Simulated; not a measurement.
# Trilayer GaS in a field along the normal: induced dipole (PBEsol)

A gate puts a field across trilayer GaS. How large is the induced dipole, and what happens to the gap?

All values are computed: unnamed code, PBEsol, plane waves, no spin–orbit coupling; sawtooth field with a dipole correction, atoms held at their zero-field places, cell area 11.13 Å². The field is the one in the vacuum. Energy changes count from the zero-field run.

| field (V/Å) | dipole (e·Å) | energy change (meV) | gap on the path (eV) |
| --- | --- | --- | --- |
| 0.05 | 0.058 | -1.4 | 1.57 |
| 0.1 | ? | ? | ? |
| 0.2 | 0.231 | -23.1 | 1.42 |
| 0.3 | 0.347 | -52.0 | 1.27 |
| 0.4 | 0.463 | -92.5 | 1.09 |

**Fit.** A least-squares line through the shown values, as rounded, is dipole = -0.001 + 1.16 × field (V/Å); it misses them by 0.001 e·Å at most. The fit misses the rows by 0.000 e·Å on average, and their plain mean by 0.130 e·Å, so the fit does better. The slope is the electronic polarisability of the cell, α = 1.16 e·Å²/V. It also sets the energy, −αF²/2 for a sheet without a dipole of its own: -92.8 meV at 0.4 V/Å. From the weakest to the strongest field the gap on the path changes by -0.48 eV, since the field shifts the levels of one sheet against the other.

**The withheld row.** The prediction is -0.001 + 1.16 × (0.1) = 0.115 e·Å. The run gave dipole 0.116 e·Å, energy change -5.8 meV, gap on the path 1.54 eV. The miss in dipole is +0.001 e·Å, within the scatter of the fitted rows. The mean of the shown rows would have missed by -0.159 e·Å.

Ions don't move, so the lattice part of the screening is missing; semilocal functionals overestimate polarisabilities somewhat.

Wall times in the study that this comes from, which may hold more runs than are used here (GaS, 12 atoms, cutoff 420 eV), all on 4 threads of Arm Neoverse V1, shared host:

| run | level | k-mesh | runs | wall time |
| --- | --- | --- | --- | --- |
| relaxation of atoms | PBEsol+D3(BJ) | 6×6×1 | 1 | 21 s |
| SCF, states at listed k-points and DOS | PBEsol | 12×12×1 | 1 | 60 s |
| SCF and bands | PBEsol | 12×12×1 | 5 | 76 to 78 s each |
